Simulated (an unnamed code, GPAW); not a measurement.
**Energy-loss spectra of NaTaSe2 (model structure) at finite momentum**

What would EELS show for NaTaSe2 (model structure) at finite q? The structure is a model built here, which may or may not match a known phase. It was built so: All S replaced by Se and V replaced by Ta in the R3m structure of NaVS2. The cell is first relaxed with the unnamed code.

Program: GPAW 26.7.0. Level of theory: DFT, PBE, plane-wave PAW (GPAW data sets), scalar-relativistic, RPA, finite momentum transfer. Results are calculated unless marked as measured.

This is a report of a sequence of runs, with most program output left out.

## Step 1: Set-up

The structure is trigonal, space group R3m (No. 160). Conventional cell: a = 3.614 Å, b = 3.614 Å, c = 22.701 Å, α = 90.00°, β = 90.00°, γ = 120.00°. Nearest to Ta lie 6 Se at 2.45 to 2.58 Å. Nearest to Se lie 3 Ta at 2.58 Å and 3 Na at 3.03 Å. Nearest to Se lie 3 Ta at 2.45 Å and 3 Na at 3.31 Å. Nearest to Na lie 6 Se at 3.03 to 3.31 Å. All S replaced by Se and V replaced by Ta in the R3m structure of NaVS2. Farther neighbours and most contacts between anions are not listed.

## Step 2: Relaxation

The structure was built or cut out here, so it is relaxed before any spectrum is computed.

This step: DFT, PBE, plane-wave PAW, default files, scalar-relativistic, relaxation (unnamed code).

The input, input.yaml:

```yaml
crystal:
  lattice:
    - [1.8067767474, 1.0431430415, 7.5669351]
    - [-1.8067767474, 1.0431430415, 7.5669351]
    - [0.0, -2.086286083, 7.5669351]
  atoms:
    - { symbol: Ta, position: [0.0, 0.0, 0.0] }
    - { symbol: Se, position: [0.6, 0.6, 0.6] }
    - { symbol: Se, position: [0.39, 0.39, 0.39] }
    - { symbol: Na, position: [0.17, 0.17, 0.17] }
kpoints:
  mp_grid: { grid: [7, 7, 7] }
scf:
  occupations: { method: fermi_dirac, width: 0.05 }
hamiltonian:
  xc: pbe
output:
  forces: true
  stress: true
relax:
  f_tol: 0.02
  max_steps: 50
  cell: {}
```

Started as:

```
> dft run input.yaml --threads 1 --pin off --max-ram 4096MiB --backend cpu --events-out ev --progress --plain --runs-dir out
```

It took 61 s on 1 thread of Arm Neoverse V2, shared host; peak memory 0.39 GiB.

Step by step:

| step | energy less that of the first step (eV) | largest force component (eV/Å) | pressure (GPa) | volume (Å³) |
| --- | --- | --- | --- | --- |
| 1 | 0.0000 | 4.3976 | 11.38 | 85.57 |
| 2 | -0.7899 | 0.6586 | -0.96 | 88.88 |
| 3 | -0.8290 | 0.3256 | -1.16 | 87.60 |
| 4 | -0.8615 | 0.1453 | -0.03 | 84.04 |
| 5 | -0.8644 | 0.0227 | 0.00 | 84.65 |
| 6 | -0.8645 | 0.0022 | -0.01 | 84.60 |
| 7* | -0.8644 | 0.0022 | -0.01 | 84.60 |

Relaxation steps marked * repeat the geometry before them on a plane-wave basis chosen anew for their cell, so energy and pressure can jump there.

Forces are held to the 6 operations that the run works with; a distortion that breaks them can't arise in this run.

| conventional cell, symmetrised | before | after | change |
| --- | --- | --- | --- |
| a (Å) | 3.614 | 3.571 | -1.2 % |
| b (Å) | 3.614 | 3.571 | -1.2 % |
| c (Å) | 22.701 | 22.985 | +1.3 % |
| volume (Å³/atom) | 21.39 | 21.15 | -1.1 % |

The atoms that moved most (Å, as changes of fractional coordinates times the final cell):

| atom | dx | dy | dz | length |
| --- | --- | --- | --- | --- |
| Se3 | 0.000 | 0.000 | 0.315 | 0.315 |
| Se2 | 0.000 | 0.000 | -0.158 | 0.158 |
| Na4 | 0.000 | 0.000 | -0.123 | 0.123 |
| Ta1 | 0.000 | 0.000 | -0.035 | 0.035 |

Final coordinates:

```xyz
4
Lattice="1.7854 1.0308 7.6618 -1.7854 1.0308 7.6618 0.0000 -2.0616 7.6618" Properties=species:S:1:pos:R:3 pbc="T T T"
Ta    0.0000    0.0000   -0.0347
Se    0.0000    0.0000   13.6334
Se    0.0000    0.0000    9.2795
Na    0.0000    0.0000    3.7848
```

The relaxation ends with a largest force component of 0.0022 eV/Å and a pressure of -0.01 GPa.

## Step 3: Ground state

First the ground state: is it a metal or has it a gap?

This step: DFT, PBE, plane-wave PAW (GPAW data sets), scalar-relativistic, ground state (GPAW 26.7.0).

The input, gs.py:

```python
from ase import Atoms
from ase.dft.bandgap import bandgap
from gpaw import GPAW, PW, FermiDirac

atoms = Atoms(['Ta', 'Se', 'Se', 'Na'],
              cell=[[1.785363421683, 1.030780052110, 7.661770996900],
                    [-1.785363421683, 1.030780052110, 7.661770996900],
                    [0.000000000000, -2.061560104220, 7.661770996900]],
              scaled_positions=[[0.998488295600, 0.998488295600, 0.998488295600],
                                [0.593134509500, 0.593134509500, 0.593134509500],
                                [0.403714880800, 0.403714880800, 0.403714880800],
                                [0.164662314200, 0.164662314200, 0.164662314200]],
              pbc=[True, True, True])
atoms.calc = GPAW(mode=PW(500), xc='PBE', kpts={'size': (7, 7, 7), 'gamma': True},
                  occupations=FermiDirac(0.05), maxiter=150, txt='gs.txt')
print('energy (eV)', atoms.get_potential_energy())
print('Fermi level (eV)', atoms.calc.get_fermi_level())
print('valence electrons', atoms.calc.get_number_of_electrons())
print('gap (eV)', bandgap(atoms.calc, output=None)[0])
print('direct gap (eV)', bandgap(atoms.calc, direct=True, output=None)[0])
atoms.calc.write('gs.gpw')
```

Started as:

```
> OMP_NUM_THREADS=1 python gs.py
```

Numbers from this step:

| Property | Result |
| --- | --- |
| energy | -21.33 eV |
| Fermi energy | 7.499 eV |
| electrons | 32 |

There are states at the Fermi level within the smearing, so the occupations stay smeared.

## Step 4: Bands for the response

The response needs many more empty bands than the density does.

This step: DFT, PBE, plane-wave PAW (GPAW data sets), scalar-relativistic, bands at fixed density (GPAW 26.7.0).

The input, nscf.py:

```python
from ase.dft.bandgap import bandgap
from gpaw import GPAW, FermiDirac

calc = GPAW('gs.gpw').fixed_density(kpts={'size': (10, 10, 10), 'gamma': True}, nbands=63, convergence={'bands': 57},
                                    occupations=FermiDirac(0.05), txt='nscf.txt')
print('gap (eV)', bandgap(calc, output=None)[0])
print('direct gap (eV)', bandgap(calc, direct=True, output=None)[0])
print('top band over the Fermi level (eV)', min(calc.get_eigenvalues(kpt=k)[56] for k in range(len(calc.get_ibz_k_points()))) - calc.get_fermi_level())
calc.write('full.gpw', mode='all')
```

Started as:

```
> OMP_NUM_THREADS=1 python nscf.py
```

## Step 5: Loss at finite momentum

At finite momentum transfer the loss function −Im 1/ε shows plasmons and single-particle transitions.

This step: DFT, PBE, plane-wave PAW (GPAW data sets), scalar-relativistic, RPA, finite momentum transfer (GPAW 26.7.0).

The input, eels.py:

```python
import numpy as np
from gpaw.response.df import DielectricFunction

df = DielectricFunction('full.gpw', frequencies={'type': 'nonlinear', 'domega0': 0.03, 'omega2': 8},
                        ecut=60,
                        eta=0.1,
                        nbands=57,
                        txt='df.txt')
for i, q_c in enumerate([[0.1000000000, 0.0000000000, 0.0000000000], [0.2000000000, 0.0000000000, 0.0000000000], [0.5000000000, 0.0000000000, 0.0000000000]]):
    df.get_eels_spectrum(xc='RPA', q_c=np.array(q_c), filename=f'eels_{i}.csv')
```

Started as:

```
> OMP_NUM_THREADS=1 python eels.py
```

Numbers from this step:

```
centre of weight of the strongest loss peak in the window : 18.97 eV
```

|q| = 0.21 Å⁻¹. The momentum lies along (0.86, 0.50, 0.13); shown as far as the bands summed reach, 27 eV; sum at mesh points, not converged in k. Table of loss function −Im 1/ε(q,E), q = 0.21 Å⁻¹ by energy loss; read off at these points:

| energy loss (eV) | loss function −Im 1/ε(q,E), q = 0.21 Å⁻¹ |
| --- | --- |
| 0.0 | 0 |
| 1.0 | 0.0163 |
| 2.0 | 0.141 |
| 3.0 | 0.168 |
| 4.0 | 0.114 |
| 5.0 | 0.103 |
| 6.0 | 0.126 |
| 7.0 | 0.154 |
| 8.0 | 0.228 |
| 9.0 | 0.278 |
| 10.0 | 0.309 |
| 11.0 | 0.406 |
| 12.0 | 0.484 |
| 13.0 | 0.630 |
| 14.0 | 0.831 |
| 15.0 | 0.974 |
| 16.0 | 1.20 |
| 17.0 | 1.83 |
| 18.0 | 1.97 |
| 18.7 | 2.36 |
| 19.0 | 2.23 |
| 20.0 | 2.08 |
| 21.0 | 1.66 |
| 22.0 | 1.17 |
| 23.0 | 1.02 |
| 24.0 | 0.824 |
| 25.0 | 0.619 |
| 26.0 | 0.485 |

The loss function −Im 1/ε(q,E), q = 0.21 Å⁻¹ has its highest peak at 18.7 eV.

## Step 6: Summary of results

```yaml
centre_of_weight_of_the_strongest_loss_peak_in_the_window: 19.0 eV
```

In words: At q = 0.21 Å⁻¹ the loss function has distinct maxima near 2.6 eV and 18.7 eV. Heights and fine structure depend on the k-mesh and the broadening typed. Spin-orbit coupling is left out although heavy atoms are present. The window ends at 27 eV, and stronger loss can lie above it. 

[Machine, clock and banner lines and Python warnings are left out of the logs.]

[Logs are printed without paths, hosts, clocks, repeated set-up lines and the standing remarks that a program may print on its own settings, such as how far it seeks lower states.]

[Hosts, paths, dates, database ids (printed as entryN), source tags and the programs' standing remarks are cut or masked in the printed files.]
